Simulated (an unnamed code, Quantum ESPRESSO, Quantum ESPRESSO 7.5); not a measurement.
**Ca(100), 5 layers: capacitance across a vacuum gap**

Aim: potential against charge for Ca(100), 5 layers facing a metal electrode, and the capacitance that follows.

Calculated with Quantum ESPRESSO 7.5; plane-wave DFT, PBEsol, GBRV ultrasoft pseudopotentials (geometry by the unnamed code with PAW datasets; geometry under PBE).

Experimental background.

For Ca (polycrystalline sample, no single face), “Anisotropic work function of elemental crystals” (2019, arxiv:1902.07811) quotes earlier work: work function, loosely compared (polycrystalline sample, no single face) 2.87 eV.

### Step 1. The structure

The cell holds 5 atoms: 5 Ca. Its edges and angles: a = 3.946 Å, b = 3.946 Å, c = 26.160 Å, α = 90.0°, β = 90.0°, γ = 90.0°. It derives from Ca. Vacuum lies along c.

### Step 2. Geometry from the unnamed code

The geometry comes first, from a plane-wave PAW code, so that the later runs on this slab share one structure.

File input.yaml:

```yaml
crystal:
  lattice:
    - [3.945655839, 0.0, 0.0]
    - [0.0, 3.945655839, 0.0]
    - [0.0, 0.0, 26.16]
  atoms:
    - { symbol: Ca, position: [0.0, 0.0, 0.2866972477] }
    - { symbol: Ca, position: [0.5, 0.5, 0.3933486239] }
    - { symbol: Ca, position: [0.0, 0.0, 0.5] }
    - { symbol: Ca, position: [0.5, 0.5, 0.6066513761] }
    - { symbol: Ca, position: [0.0, 0.0, 0.7133027523] }
kpoints:
  mp_grid: { grid: [8, 8, 1] }
hamiltonian:
  xc: pbe
scf:
  occupations: { method: fermi_dirac, width: 0.1 }
  convergence: { dr2_threshold: 1.0e-08 }
efield:
  axis: 3
  dipole_correction: true
  ramp_position: 0.97
  ramp_width: 0.04
relax:
  f_tol: 0.01
  constraints: [{ sites: [0, 1, 2] }]
output:
  write_potential: true
  write_density: true
  volumetric_format: npy
```

Run with:

```sh
> dft run input.yaml --threads 4 --pin off --max-ram 8192MiB --backend cpu --events-out ev --progress --plain --runs-dir out
```

Numbers of over 12 decimals in the logs are rounded to 6 here.

What it wrote:

```text
Engine: dft, aarch64-unknown-linux-gnu
Pseudopotentials: kind: paw
Pseudopotential: Ca, paw, valence charge 10, recommended cutoff 420 eV (normal), Ca.paw
Functional definition: PBE
  parameter kappa = 0.804
  parameter beta = 0.066725
  exchange = pbe_x(kappa = kappa, mu = beta*pi^2/3)
  correlation = pbe_c(beta = beta)
Crystal: 5 atoms, lattice volume = 407.264 Å³
Basis set: ecut = 420 eV, 8031 PW (Γ), exchange–correlation on 54×54×360 points (8 copies of the dense FFT grid, shifted against one another)
Bands: 30, of which v1, the nominal top of the filled ones, is band 25 counted from 1 (24 counted from 0)
Symmetry: 8 space group operations
k-points: 15 of 64
Non-local potential: Ca, projectors of the file, l = 0: 3, l = 1: 2, l = 2: 2
PAW form: soft (Blöchl's): semilocal exchange-correlation on the pseudo side does not see the compensation charge
PAW one-centre angular grid: Ca, 110 points (default); XC on 64 Gauss nodes
Initial density: superposition of atomic densities (neutral atoms: chi_scale 0, normalization atom), corrected by the library's trained network
Initial wavefunctions: pseudopotential atomic-orbital guess
Functional: x = pbe(κ = 0.804, μ = 0.219515), c = pbe(β = 0.066725)
SCF iter   1: F=—  HF=-9083.530000 eV  |F-HF|=—  |Δ(HF+E_count)|=         —  Δρ=2.13e-3  dr2=7.39e-1  ethr=1.77e-3  p=0.003 e·Å  D=1.40e-3 V/Å  ΔV_dip=-0.04 eV  dr2_dipole=7.21e-3  V_vac-E_F(+/−)=2.58/2.62 eV  ⟨swp⟩=12.3  Hψ=5761  notcnv=0
efield: sawtooth ramp at fractional position 0.9700 (set: `efield.ramp_position`, or a place that a band, a saddle search or an elastic batch's reference lends), width 0.0400; the density the first Hamiltonian is built on has a dipole p = 0.003 e·Å; the dipole correction subtracts the counter field D = 1.40e-3 V/Å, which shifts the + side's vacuum level by -0.04 eV against the − side's; the planar-averaged density in the ramp window peaks in size at 6.4e-5 e/Å³
automatic band count: the SCF goes on with 35 bands, as 30 were too few: the levels above may hold too much charge
preconditioner: auto → LDOS  [metal: Δε(μ)=0.012 eV  Ē_g=2.284 eV  σ=0.100 eV  W_gap=0.03  n_scr=52 (ndim 8)  ℏωp=5.8 eV  f_vac=0.401  D(μ)=6.24/eV (n_scr^D=32)  β→1.0]
SCF iter   2: F=—  HF=-9083.502085 eV  |F-HF|=—  |Δ(HF+E_count)|=   2.79e-2  Δρ=9.02e-4  dr2=1.11e-2  ethr=1.48e-3  p=0.001 e·Å  D=2.92e-4 V/Å  ΔV_dip=-0.01 eV  dr2_dipole=2.63e-5  V_vac-E_F(+/−)=2.82/2.83 eV  ⟨swp⟩=2.1  Hψ=674  notcnv=0
SCF iter   3: F=—  HF=-9083.502118 eV  |F-HF|=—  |Δ(HF+E_count)|=   3.27e-5  Δρ=6.00e-4  dr2=4.78e-3  ethr=2.22e-5  p=0.000 e·Å  D=9.43e-6 V/Å  ΔV_dip=-0.00 eV  dr2_dipole=2.96e-7  V_vac-E_F(+/−)=2.78/2.78 eV  ⟨swp⟩=2.1  Hψ=907  notcnv=0
SCF iter   4: F=—  HF=-9083.501529 eV  |F-HF|=—  |Δ(HF+E_count)|=   5.89e-4  Δρ=1.11e-4  dr2=6.54e-4  ethr=9.56e-6  p=0.000 e·Å  D=4.11e-5 V/Å  ΔV_dip=-0.00 eV  dr2_dipole=9.72e-8  V_vac-E_F(+/−)=2.78/2.78 eV  ⟨swp⟩=2.0  Hψ=613  notcnv=0
SCF iter   5: F=—  HF=-9083.501517 eV  |F-HF|=—  |Δ(HF+E_count)|=   1.15e-5  Δρ=2.91e-5  dr2=1.83e-5  ethr=1.31e-6  p=0.000 e·Å  D=3.61e-5 V/Å  ΔV_dip=-0.00 eV  dr2_dipole=9.88e-8  V_vac-E_F(+/−)=2.78/2.78 eV  ⟨swp⟩=1.1  Hψ=529  notcnv=0
SCF iter   6: F=—  HF=-9083.501501 eV  |F-HF|=—  |Δ(HF+E_count)|=   1.64e-5  Δρ=7.88e-6  dr2=5.94e-7  ethr=3.66e-8  p=0.000 e·Å  D=2.00e-5 V/Å  ΔV_dip=-0.00 eV  dr2_dipole=1.08e-9  V_vac-E_F(+/−)=2.78/2.78 eV  ⟨swp⟩=2.0  Hψ=648  notcnv=0
SCF iter   7: F=—  HF=-9083.501691 eV  |F-HF|=—  |Δ(HF+E_count)|=   1.90e-4  Δρ=2.72e-6  dr2=1.35e-7  ethr=1.19e-9  p=0.000 e·Å  D=1.71e-5 V/Å  ΔV_dip=-0.00 eV  dr2_dipole=3.39e-9  V_vac-E_F(+/−)=2.78/2.78 eV  ⟨swp⟩=2.2  Hψ=832  notcnv=0
SCF iter   8: F=-9083.501691 eV  HF=-9083.501691 eV  |F-HF|=9.58e-9  |Δ(HF+E_count)|=   2.00e-8  Δρ=8.86e-7  dr2=9.46e-9  ethr=2.00e-11  p=0.000 e·Å  D=1.78e-5 V/Å  ΔV_dip=-0.00 eV  dr2_dipole=6.29e-11  V_vac-E_F(+/−)=2.78/2.78 eV  ⟨swp⟩=8.3  Hψ=3445  notcnv=0
SCF 1 converged in 8 iterations: F = -9083.501691 eV  dr2 = 9.46e-9
  greatest PAW one-centre occupation: 0.996 electrons in one spin orbital (limit 2), on the Ca atom at site 4 (counted from 0), in its partial waves of l = 0
relax step   1: F+E_penalty+E_count = -9083.50169067 eV  Δ(F+E_penalty+E_count) = +0.000e0 eV  max|allowed force component| = 1.294e-1 eV/Å  Δτ_max = 0.0000 Å  (8 SCF iters, accepted)
Bands: 35, of which v1, the nominal top of the filled ones, is band 25 counted from 1 (24 counted from 0)
Initial density: handed on by an earlier stage of this run
Initial wavefunctions: those handed on with the density
iter 1 solved again at ethr=3.53e-4 eV; its pass at ethr=3.10e-3 eV (dr2=1.76e-1 eV) is discarded
SCF iter   1: F=—  HF=-9083.511436 eV  |F-HF|=—  |Δ(HF+E_count)|=         —  Δρ=9.30e-4  dr2=4.82e-2  ethr=3.53e-4  p=0.000 e·Å  D=1.78e-5 V/Å  ΔV_dip=-0.00 eV  dr2_dipole=6.80e-5  V_vac-E_F(+/−)=2.79/2.79 eV  ⟨swp⟩=1.0  Hψ=1892  notcnv=0
efield: sawtooth ramp at fractional position 0.9700 (set: `efield.ramp_position`, or a place that a band, a saddle search or an elastic batch's reference lends), width 0.0400; the density the first Hamiltonian is built on has a dipole p = 0.000 e·Å; the dipole correction subtracts the counter field D = 1.78e-5 V/Å, which shifts the + side's vacuum level by -0.00 eV against the − side's; the planar-averaged density in the ramp window peaks in size at 9.8e-6 e/Å³
eigensolver tolerance schedule: the retry pair's looser diagonalisation over-reported the residual by 2.66 of it (diagonalisation noise at 0.52 of the residual, at the tolerance the schedule requests for it); recorded, not acted on — ethr = c·dr2/N_el stays at c = 1.0e-1
preconditioner: auto → LDOS  [metal: Δε(μ)=0.033 eV  Ē_g=2.311 eV  σ=0.100 eV  W_gap=0.08  n_scr=52 (ndim 8)  ℏωp=5.8 eV  f_vac=0.401  D(μ)=5.84/eV (n_scr^D=24)  β→1.0]
SCF iter   2: F=—  HF=-9083.509538 eV  |F-HF|=—  |Δ(HF+E_count)|=   1.90e-3  Δρ=4.70e-4  dr2=6.39e-3  ethr=9.63e-5  p=0.007 e·Å  D=3.33e-3 V/Å  ΔV_dip=-0.09 eV  dr2_dipole=1.27e-3  V_vac-E_F(+/−)=2.70/2.78 eV  ⟨swp⟩=1.5  Hψ=618  notcnv=0
SCF iter   3: F=—  HF=-9083.508897 eV  |F-HF|=—  |Δ(HF+E_count)|=   6.41e-4  Δρ=1.75e-4  dr2=3.93e-4  ethr=1.28e-5  p=0.002 e·Å  D=1.04e-3 V/Å  ΔV_dip=-0.03 eV  dr2_dipole=6.24e-6  V_vac-E_F(+/−)=2.76/2.78 eV  ⟨swp⟩=2.0  Hψ=680  notcnv=0
SCF iter   4: F=—  HF=-9083.508882 eV  |F-HF|=—  |Δ(HF+E_count)|=   1.54e-5  Δρ=6.06e-5  dr2=3.87e-5  ethr=7.86e-7  p=0.002 e·Å  D=7.42e-4 V/Å  ΔV_dip=-0.02 eV  dr2_dipole=3.79e-7  V_vac-E_F(+/−)=2.76/2.78 eV  ⟨swp⟩=2.1  Hψ=792  notcnv=0
SCF iter   5: F=—  HF=-9083.508839 eV  |F-HF|=—  |Δ(HF+E_count)|=   4.26e-5  Δρ=3.23e-5  dr2=1.33e-5  ethr=7.74e-8  p=0.001 e·Å  D=5.08e-4 V/Å  ΔV_dip=-0.01 eV  dr2_dipole=2.09e-6  V_vac-E_F(+/−)=2.77/2.78 eV  ⟨swp⟩=2.1  Hψ=865  notcnv=0
SCF iter   6: F=—  HF=-9083.508842 eV  |F-HF|=—  |Δ(HF+E_count)|=   2.18e-6  Δρ=4.98e-6  dr2=2.48e-7  ethr=2.67e-8  p=0.001 e·Å  D=3.97e-4 V/Å  ΔV_dip=-0.01 eV  dr2_dipole=1.48e-8  V_vac-E_F(+/−)=2.77/2.78 eV  ⟨swp⟩=2.0  Hψ=837  notcnv=0
SCF iter   7: F=—  HF=-9083.509031 eV  |F-HF|=—  |Δ(HF+E_count)|=   1.90e-4  Δρ=1.23e-6  dr2=1.53e-8  ethr=4.96e-10  p=0.001 e·Å  D=3.82e-4 V/Å  ΔV_dip=-0.01 eV  dr2_dipole=1.97e-9  V_vac-E_F(+/−)=2.77/2.78 eV  ⟨swp⟩=2.3  Hψ=878  notcnv=0
SCF iter   8: F=-9083.509031 eV  HF=-9083.509031 eV  |F-HF|=2.04e-9  |Δ(HF+E_count)|=   9.68e-9  Δρ=5.74e-7  dr2=2.45e-9  ethr=2.00e-11  p=0.001 e·Å  D=3.82e-4 V/Å  ΔV_dip=-0.01 eV  dr2_dipole=3.81e-10  V_vac-E_F(+/−)=2.77/2.78 eV  ⟨swp⟩=9.2  Hψ=3010  notcnv=0
SCF 2 converged in 8 iterations: F = -9083.509031 eV  dr2 = 2.45e-9
relax step   2: F+E_penalty+E_count = -9083.50903142 eV  Δ(F+E_penalty+E_count) = -7.341e-3 eV  max|allowed force component| = 7.551e-2 eV/Å  Δτ_max = 0.0894 Å  (8 SCF iters, accepted)
SCF iter   1: F=—  HF=-9083.508706 eV  |F-HF|=—  |Δ(HF+E_count)|=         —  Δρ=1.30e-3  dr2=1.80e-1  ethr=1.76e-3  p=0.001 e·Å  D=3.83e-4 V/Å  ΔV_dip=-0.01 eV  dr2_dipole=7.18e-2  V_vac-E_F(+/−)=2.79/2.80 eV  ⟨swp⟩=5.2  Hψ=1546  notcnv=0
efield: sawtooth ramp at fractional position 0.9700 (set: `efield.ramp_position`, or a place that a band, a saddle search or an elastic batch's reference lends), width 0.0400; the density the first Hamiltonian is built on has a dipole p = 0.001 e·Å; the dipole correction subtracts the counter field D = 3.83e-4 V/Å, which shifts the + side's vacuum level by -0.01 eV against the − side's; the planar-averaged density in the ramp window peaks in size at 8.1e-6 e/Å³
preconditioner: auto → LDOS  [metal: Δε(μ)=0.044 eV  Ē_g=2.321 eV  σ=0.100 eV  W_gap=0.11  n_scr=52 (ndim 8)  ℏωp=5.8 eV  f_vac=0.407  D(μ)=5.84/eV (n_scr^D=16)  β→1.0]
SCF iter   2: F=—  HF=-9083.517829 eV  |F-HF|=—  |Δ(HF+E_count)|=   9.12e-3  Δρ=1.06e-3  dr2=2.11e-1  ethr=3.59e-4  p=0.011 e·Å  D=4.97e-3 V/Å  ΔV_dip=-0.13 eV  dr2_dipole=1.34e-1  V_vac-E_F(+/−)=2.68/2.81 eV  ⟨swp⟩=2.2  Hψ=668  notcnv=0
SCF iter   3: F=—  HF=-9083.513089 eV  |F-HF|=—  |Δ(HF+E_count)|=   4.74e-3  Δρ=4.41e-4  dr2=3.44e-2  ethr=3.59e-4  p=0.005 e·Å  D=2.15e-3 V/Å  ΔV_dip=-0.06 eV  dr2_dipole=1.97e-2  V_vac-E_F(+/−)=2.74/2.80 eV  ⟨swp⟩=1.0  Hψ=525  notcnv=0
SCF iter   4: F=—  HF=-9083.512859 eV  |F-HF|=—  |Δ(HF+E_count)|=   2.30e-4  Δρ=4.50e-4  dr2=1.08e-2  ethr=6.88e-5  p=0.003 e·Å  D=1.43e-3 V/Å  ΔV_dip=-0.04 eV  dr2_dipole=4.57e-3  V_vac-E_F(+/−)=2.75/2.78 eV  ⟨swp⟩=1.1  Hψ=528  notcnv=0
SCF iter   5: F=—  HF=-9083.512469 eV  |F-HF|=—  |Δ(HF+E_count)|=   3.91e-4  Δρ=1.75e-4  dr2=3.84e-3  ethr=2.17e-5  p=0.003 e·Å  D=1.15e-3 V/Å  ΔV_dip=-0.03 eV  dr2_dipole=1.91e-3  V_vac-E_F(+/−)=2.75/2.79 eV  ⟨swp⟩=1.1  Hψ=526  notcnv=0
SCF iter   6: F=—  HF=-9083.512350 eV  |F-HF|=—  |Δ(HF+E_count)|=   1.18e-4  Δρ=5.09e-5  dr2=2.00e-4  ethr=7.68e-6  p=0.002 e·Å  D=9.62e-4 V/Å  ΔV_dip=-0.03 eV  dr2_dipole=1.08e-4  V_vac-E_F(+/−)=2.76/2.79 eV  ⟨swp⟩=1.0  Hψ=533  notcnv=0
SCF iter   7: F=—  HF=-9083.512340 eV  |F-HF|=—  |Δ(HF+E_count)|=   1.00e-5  Δρ=1.77e-5  dr2=4.09e-5  ethr=3.99e-7  p=0.002 e·Å  D=8.95e-4 V/Å  ΔV_dip=-0.02 eV  dr2_dipole=2.05e-5  V_vac-E_F(+/−)=2.77/2.79 eV  ⟨swp⟩=1.0  Hψ=525  notcnv=0
SCF iter   8: F=—  HF=-9083.512299 eV  |F-HF|=—  |Δ(HF+E_count)|=   4.16e-5  Δρ=3.88e-6  dr2=2.63e-6  ethr=8.18e-8  p=0.002 e·Å  D=8.69e-4 V/Å  ΔV_dip=-0.02 eV  dr2_dipole=1.55e-6  V_vac-E_F(+/−)=2.77/2.79 eV  ⟨swp⟩=1.0  Hψ=525  notcnv=0
SCF iter   9: F=—  HF=-9083.512494 eV  |F-HF|=—  |Δ(HF+E_count)|=   1.95e-4  Δρ=2.14e-6  dr2=8.84e-7  ethr=5.27e-9  p=0.002 e·Å  D=8.68e-4 V/Å  ΔV_dip=-0.02 eV  dr2_dipole=5.09e-7  V_vac-E_F(+/−)=2.77/2.79 eV  ⟨swp⟩=1.8  Hψ=544  notcnv=0
SCF iter  10: F=—  HF=-9083.512494 eV  |F-HF|=—  |Δ(HF+E_count)|=   1.17e-8  Δρ=7.88e-7  dr2=7.25e-8  ethr=1.77e-9  p=0.002 e·Å  D=8.68e-4 V/Å  ΔV_dip=-0.02 eV  dr2_dipole=4.01e-8  V_vac-E_F(+/−)=2.77/2.79 eV  ⟨swp⟩=1.1  Hψ=526  notcnv=0
SCF iter  11: F=-9083.512494 eV  HF=-9083.512494 eV  |F-HF|=2.81e-9  |Δ(HF+E_count)|=  8.31e-10  Δρ=1.75e-7  dr2=2.48e-9  ethr=2.00e-11  p=0.002 e·Å  D=8.68e-4 V/Å  ΔV_dip=-0.02 eV  dr2_dipole=9.74e-10  V_vac-E_F(+/−)=2.77/2.79 eV  ⟨swp⟩=7.4  Hψ=2949  notcnv=0
SCF 3 converged in 11 iterations: F = -9083.512494 eV  dr2 = 2.48e-9
relax step   3: F+E_penalty+E_count = -9083.51249354 eV  Δ(F+E_penalty+E_count) = -3.462e-3 eV  max|allowed force component| = 9.138e-3 eV/Å  Δτ_max = 0.1215 Å  (11 SCF iters, accepted)
NSCF: frozen V_eff on 15 k-points
the search or the solves at the SCF's close seem to have found levels that the self-consistency loop had missed (the run counts 2). By its estimate they hold 5.19e-10 electrons. The energies and the density leave them out; if the run goes on with those levels, later outputs use occupations computed again with them
WARN: The output density's exchange-correlation potential varies sharply where the density is thin. Do not read a vacuum level from v_tot or v_xc, or from such a field of the output density. On a cell that repeats whose density bears no net charge and no dipole along the vacuum's axis use v_es (v_loc + v_h of the components); under efield.dipole_correction with no amplitude use v_es + v_field, which holds any externa [...]
SCF converged after 11 iterations
Free energy (F): -9083.512494 eV
Harris-Foulkes:  -9083.512494 eV  (|F-HF|=2.81e-9)
Internal energy: -9083.317179 eV  (E = F + TS)
E sigma→0 (E₀):  -9083.414836 eV
Entropy (-TS):   -0.195315 eV (-39.063 meV/atom)
Fermi energy:    1.332146 eV
Dipole field:    D = 0.000839 V/Å  (p = 0.001888 e·Å, saw-weighted, corrected)
Work function:   Φ+ = 2.7665 eV   Φ− = 2.7885 eV
Levels:          The Fermi level and band energies are counted from a zero that moves with the ramp; work functions are not
--- Per-component energies (eV) ---
  E_band       = -1065.477113
  E_kinetic    = 1374.847172
  E_local      = -19097.090912  (includes V_loc(G=0)·N_el)
  E_nonlocal   = 318.177956
  E_hartree    = 8752.726413
  E_xc         = -677.762018
  E_vxc        = -844.628265  (∫ρ·V_xc dr)
  E_paw        = -4291.084435  (= ΣΔE_a)
  E_vpaw       = -322.227827  (= ΣTr[D̂ρ^β])
  E_aug_tail   = -0.000030  (compensation charges beyond the density's cutoff)
  E_efield     = 0.000001  (sawtooth field / dipole correction)
  E_vefield    = -0.008623  (∫n·V_field dr)
  E_ewald      = 4536.868675
  E_smearing   = -0.195315  (= −TS)
  E_closure    = 0.000000  (closes the sum)
  Σ components = -9083.512494   (vs F -9083.512494, Δ=0.00e0)
--- Forces (eV/Å), atoms counted from 1 ---
  atom   1  Ca     0.00000000     0.00000000     0.12698890
  atom   2  Ca    -0.00000000    -0.00000000    -0.07199202
  atom   3  Ca    -0.00000000     0.00000000    -0.05383831
  atom   4  Ca    -0.00000000     0.00000000    -0.00913814
  atom   5  Ca     0.00000000    -0.00000000     0.00798546
  max |Σ_I F_I| component: 5.88e-6 eV/Å
--- Band table (eV; the first three rows and the last of 15) ---
  k-point 0: bands = [... 21 lower, -2.0556, -1.3183, -0.3898, 0.4790, 1.7950, 1.8799, 1.9275, 2.0814, ... 6 higher]
  k-point 1: bands = [... 21 lower, -1.8895, -1.1600, -0.2406, 0.6193, 1.8538, 1.8909, 1.9792, 2.0640, ... 6 higher]
  k-point 2: bands = [... 21 lower, -1.4108, -0.7105, 0.1741, 1.0048, 1.6223, 1.8151, 1.9946, 2.1552, ... 6 higher]
  k-point 14: bands = [... 21 lower, 1.0083, 1.2844, 1.3203, 1.5234, 1.8687, 1.8687, 1.8991, 1.8991, ... 6 higher]
--- Relaxed structure (3 steps of the walk, 3 accepted, 0 SCFs on fresh bases) ---
  F+E_penalty+E_count = -9083.51249354 eV   max|allowed force component| = 9.138e-3 eV/Å
  atoms:
    - { symbol: Ca, position: [0.0, 0.0, 0.286697] }
    - { symbol: Ca, position: [0.5, 0.5, 0.393349] }
    - { symbol: Ca, position: [0.0, 0.0, 0.500000] }
    - { symbol: Ca, position: [0.5, 0.5, 0.604022] }
    - { symbol: Ca, position: [-1.0384430716230794e-17, 0.0, 0.705241] }
```

Run time: 26 s. Hardware: 4 threads of Arm Neoverse N1, shared host; peak memory 0.72 GiB; 1.7 min of CPU time.

The steps of the relaxation:

```csv
step,energy less that of the first step (eV),largest force component (eV/Å)
1,0.0000,0.1294
2,-0.0073,0.0755
3,-0.0108,0.0091
```

The atoms that moved most (Å):

| atom | dx | dy | dz | length |
| --- | --- | --- | --- | --- |
| Ca5 | 0.000 | 0.000 | -0.211 | 0.211 |
| Ca4 | 0.000 | 0.000 | -0.069 | 0.069 |

The relaxed structure:

```cif
data_structure
_symmetry_space_group_name_H-M 'P 1'
_symmetry_Int_Tables_number 1
_cell_length_a 3.9457
_cell_length_b 3.9457
_cell_length_c 26.1600
_cell_angle_alpha 90.000
_cell_angle_beta 90.000
_cell_angle_gamma 90.000
_cell_volume 407.26
loop_
_atom_site_label
_atom_site_type_symbol
_atom_site_fract_x
_atom_site_fract_y
_atom_site_fract_z
_atom_site_occupancy
Ca1 Ca 0.00000 0.00000 0.28670 1
Ca2 Ca 0.50000 0.50000 0.39335 1
Ca3 Ca 0.00000 0.00000 0.50000 1
Ca4 Ca 0.50000 0.50000 0.60402 1
Ca5 Ca 0.00000 0.00000 0.70524 1
```

The relaxation lowers the energy by 2 meV an atom. Held were the atoms numbered 1, 2 and 3; the forces quoted are those on the free ones.

Numbers from this step:

* free energy: -9083.5125 eV
* energy at zero smearing: -9083.4148 eV
* smearing term TS: 0.1953 eV
* Fermi energy: 1.332 eV
* symmetry operations: 8
* work function of the upper face: 2.766 eV
* work function of the lower face: 2.789 eV
* dipole along the normal: 0.001888 e·Å

(Continued in part 2 of 6.)

[Logs are printed without paths, hosts, clocks, repeated set-up lines and the standing remarks that a program may print on its own settings, such as how far it seeks lower states.]

[Hosts, paths, dates, database ids (printed as entryN), source tags and the programs' standing remarks are cut or masked in the printed files.]

[Maps of the electrostatic potential energy from the unnamed code leave out the sawtooth potential of an applied field or a dipole correction, so their vacuum need not be flat; planar profiles and work functions include it.]
